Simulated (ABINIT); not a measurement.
## PbI2 (P-3m1): G0W0 with and without spin-orbit coupling

Is the spin-orbit change of the gap of PbI2 (P-3m1) the same in DFT and in GW?

Main program and level: ABINIT 10.8.3; PBE and many-body steps on it, plane waves.

Most raw output is cut from this account.

## Step 1: Starting point

The structure is trigonal, space group P-3m1 (No. 164). Conventional cell: a = 4.555 Å, b = 4.555 Å, c = 6.977 Å, α = 90.00°, β = 90.00°, γ = 120.00°. Nearest to Pb lie 6 I at 3.21 Å. Nearest to I lie 3 Pb at 3.21 Å. Farther neighbours and most contacts between anions are not listed.

The cell and positions come from the Crystallography Open Database and are kept as given unless a step says otherwise. Spin-orbit coupling is left out unless a step names it.

## Step 2: Empty states on the mesh, 3×3×2 mesh, 107 bands

This step: ABINIT 10.8.3; DFT, PBE, plane waves, norm-conserving pseudopotentials.

The sums over transitions need many empty states on a uniform mesh; this step solves for them.

run.abi

```
acell 3*1.0 Angstrom
rprim 
  4.554999999978 0.000000000005 0.000000000000
  -2.277499999993 3.944745714217 0.000000000000
  0.000000000000 0.000000000000 6.977000000000
ntypat 2
znucl 82 53
natom 3
typat 1 2 2
xred 
  0.000000000000 0.000000000000 0.000000000000
  0.333333333333 0.666666666667 0.265000000000
  0.666666666667 0.333333333333 0.735000000000
pp_dirpath "pseudos"
pseudos "Pb.upf, I.upf"
ecut 31
ngkpt 3 3 2
nshiftk 1
shiftk 0 0 0
kptopt 1
chksymbreak 0
iscf -2
irdden 1
istwfk *1
nband 107
nbdbuf 8
tolwfr 1e-09
nstep 60
prtvol 0
indata_prefix "in"
outdata_prefix "out"
tmpdata_prefix "tmp"
```

The run is started by

```
$ OMP_NUM_THREADS=1 mpirun -n 4 abinit run.abi > log
```

It took 58 s on 4 MPI ranks of Arm Neoverse V1, shared host; peak memory 0.37 GiB.

Numbers from this step:

| Property | Result |
| --- | --- |
| gap | 2.221 eV |
| k of the valence top | 0, 0, 0.5 |
| k of the conduction bottom | 0, 0, 0.5 |
| least direct gap | 2.221 eV |
| k points computed | 6 |
| lowest point of the top converged band, above the valence top | 39.28 eV |

On this mesh the gap is 2.221 eV.

The density comes from a self-consistent run that is not shown.

## Step 3: Screening, 3×3×2 mesh, 99 bands, screening to 98 eV

The RPA dielectric matrix is built and inverted for each q.

This step: RPA screening on PBE, plane waves, norm-conserving pseudopotentials.

Edit run.abi of step 2 so:

```diff
@@ -21,10 +21,11 @@
 chksymbreak 0
-iscf -2
-irdden 1
 istwfk *1
-nband 107
-nbdbuf 8
-tolwfr 1e-09
-nstep 60
-prtvol 0
+occopt 1
+irdwfk 1
+optdriver 3
+nband 99
+ecuteps 3.6
+inclvkb 0
+awtr 1
+symchi 1
 indata_prefix "in"
```

Run time: 14 s. Hardware: 4 MPI ranks; peak memory 0.74 GiB; 56 s of CPU time.

This step gave:

```yaml
eps_infinity_with_local_fields_on_this_mesh_along_the_program_s_q_direction: 4.881
the_same_without_local_fields: 5.906
plasma_frequency: 17.55 eV
plane_waves_in_the_screening_matrix: 287
```

Local fields lower ε∞ by 17 %. On a Γ-centred mesh this coarse the value itself is usually too large, while a short band sum pulls it down.

## Step 4: Scalar-relativistic

The self-energy is evaluated for the states that the input lists, and the levels follow from it, in one-shot runs by the linearised quasiparticle equation.

This step: G0W0 on PBE, plane waves, norm-conserving pseudopotentials.

Edit run.abi of step 3 so:

```diff
@@ -24,8 +24,17 @@
 irdwfk 1
-optdriver 3
+optdriver 4
 nband 99
+gwcalctyp 0
+ecutsigx 31
+symsigma 1
+nkptgw 2
+kptgw 
+  0.0000000000 0.0000000000 0.5000000000
+  0.0000000000 0.0000000000 0.0000000000
+bdgw 
+  12 17
+  12 17
 ecuteps 3.6
-inclvkb 0
-awtr 1
-symchi 1
+irdscr 1
+ppmodel 1
 indata_prefix "in"
```

It took 11 s on 4 MPI ranks; peak memory 0.8 GiB.

This step gave:

| Quantity | Value |
| --- | --- |
| G0W0 gap on the points computed | 2.861 eV |
| starting gap on the mesh | 2.221 eV |
| k of the valence top | 0, 0, 0.5 |
| k of the conduction bottom | 0, 0, 0.5 |
| Z at the valence top | 0.785 |
| Z at the conduction bottom | 0.808 |
| least direct G0W0 gap on the computed points | 2.861 eV |

The gap on the mesh goes from 2.22 eV to 2.86 eV, a correction of +0.64 eV.

## Step 5: Empty states on the mesh, 3×3×2 mesh, 216 bands

This step: DFT, PBE with spin-orbit coupling, plane waves, norm-conserving pseudopotentials.

Edit run.abi of step 4 so:

```diff
@@ -16,2 +16,3 @@
 ecut 31
+nspinor 2
 ngkpt 3 3 2
@@ -21,20 +22,10 @@
 chksymbreak 0
+iscf -2
+irdden 1
 istwfk *1
-occopt 1
-irdwfk 1
-optdriver 4
-nband 99
-gwcalctyp 0
-ecutsigx 31
-symsigma 1
-nkptgw 2
-kptgw 
-  0.0000000000 0.0000000000 0.5000000000
-  0.0000000000 0.0000000000 0.0000000000
-bdgw 
-  12 17
-  12 17
-ecuteps 3.6
-irdscr 1
-ppmodel 1
+nband 216
+nbdbuf 18
+tolwfr 1e-09
+nstep 60
+prtvol 0
 indata_prefix "in"
```

Run time: 7 min. Hardware: 4 MPI ranks; peak memory 0.61 GiB; 28 min of CPU time.

Numbers from this step:

```
gap                                                           : 1.430 eV
k of the valence top                                          : 0, 0, 0.5
k of the conduction bottom                                    : 0, 0, 0.5
least direct gap                                              : 1.430 eV
k points computed                                             : 6
lowest point of the top converged band, above the valence top : 39.13 eV
```

On this mesh the gap is 1.430 eV.

The density comes from a self-consistent run that is not shown, made with spin-orbit coupling and fully relativistic files.

## Step 6: Screening, 3×3×2 mesh, 198 bands, screening to 98 eV

This step: RPA screening on PBE with spin-orbit coupling, plane waves, norm-conserving pseudopotentials.

Edit run.abi of step 5 so:

```diff
@@ -22,10 +22,11 @@
 chksymbreak 0
-iscf -2
-irdden 1
 istwfk *1
-nband 216
-nbdbuf 18
-tolwfr 1e-09
-nstep 60
-prtvol 0
+occopt 1
+irdwfk 1
+optdriver 3
+nband 198
+ecuteps 3.6
+inclvkb 0
+awtr 1
+symchi 1
 indata_prefix "in"
```

Elapsed: 1.8 min, on 4 MPI ranks; peak memory 2.1 GiB; 7.3 min of CPU time.

This step gave:

* ε∞ with local fields, on this mesh, along the program's q direction: 6.226
* the same without local fields: 7.418
* plasma frequency: 17.55 eV
* plane waves in the screening matrix: 287

## Step 7: With spin-orbit coupling

This step: G0W0 on PBE with spin-orbit coupling, plane waves, norm-conserving pseudopotentials.

Edit run.abi of step 6 so:

```diff
@@ -25,8 +25,17 @@
 irdwfk 1
-optdriver 3
+optdriver 4
 nband 198
+gwcalctyp 0
+ecutsigx 31
+symsigma 0
+nkptgw 2
+kptgw 
+  0.0000000000 0.0000000000 0.5000000000
+  0.0000000000 0.0000000000 0.0000000000
+bdgw 
+  25 32
+  25 32
 ecuteps 3.6
-inclvkb 0
-awtr 1
-symchi 1
+irdscr 1
+ppmodel 1
 indata_prefix "in"
```

Run time: 2.2 min. Hardware: 4 MPI ranks; peak memory 1.8 GiB; 9 min of CPU time.

This step gave:

```yaml
g0w0_gap_on_the_points_computed: 1.975 eV
starting_gap_on_the_mesh: 1.430 eV
k_of_the_valence_top: 0, 0, 0.5
k_of_the_conduction_bottom: 0, 0, 0.5
z_at_the_valence_top: 0.778
z_at_the_conduction_bottom: 0.795
least_direct_g0w0_gap_on_the_computed_points: 1.975 eV
```

Against G0W0 in ABINIT (3×3×2 mesh, 99 bands, screening to 98 eV, Godby-Needs plasmon pole), the gap moves by −0.886 eV.

## Step 8: Side by side

Times are wall times on 4 MPI ranks of Arm Neoverse V1, shared host, good to a factor of about two. A run's time includes the screening step that it read.

```csv
run,mesh,bands,screening cutoff (eV),DFT gap (eV),gap on the mesh (eV),direct (eV),ε∞ used,time
scalar-relativistic,3×3×2,99,98,2.221,2.861,2.861,4.88,25 s
with spin-orbit coupling,3×3×2,198,98,1.430,1.975,1.975,6.23,4.1 min
```

## Step 9: Results

| Quantity | Value |
| --- | --- |
| scalar-relativistic | 2.861 eV |
| with spin-orbit coupling | 1.975 eV |
| known limits | not at the basis limit; exchange with frozen shells missing; screening head approximate; no spin-orbit coupling in some runs; coarse k mesh |

**Reading.** With spin-orbit coupling: −0.886 eV against scalar-relativistic, −0.791 eV of it in the start. Bands and cutoff are finite, so the gap is not at the basis limit. The miss can reach some tenths of an eV and take either sign; the mesh is an error of its own. In the G0W0 runs levels were corrected at 2 k points alone, so a gap called «on the mesh» is the least over those, and an edge elsewhere would be missed. The 3×3×2 mesh is coarse for this cell, which bears on the long-range parts of exchange and screening. Where an edge is built on 6p states of lead, bismuth or thallium, scalar-relativistic gaps usually stand too wide, by a few tenths to over one eV. The norm-conserving file of at least one element keeps a d shell over frozen s and p shells of the same row. Exchange with those shells is missing from the self-energy, an error of 0.3 to 0.9 eV in cases checked, whose sign depends on which edge lies on those atoms. The long-wavelength limit of the screening leaves out the non-local commutator, which shifts ε∞.

[Paths, hosts, dates, memory and timing lines, banners, echoed tables and standing remarks are left out of the program output.]

[Logs are printed without paths, hosts, clocks, repeated set-up lines and the standing remarks that a program may print on its own settings, such as how far it seeks lower states.]

[Runs of the session that timed out or met a known fault of the program may be left out.]

[Hosts, paths, dates, database ids (printed as entryN), source tags and the programs' standing remarks are cut or masked in the printed files.]

[G0W0 gaps are taken among the corrected bands and points alone; a level outside them can change the order at an edge.]

[Where the unnamed code stands beside ABINIT at settings called matched, ABINIT's density can come from a denser mesh and the files from another edition; pairs whose starting gaps differed by over 0.03 eV were left out, so agreement reads better than it is.]
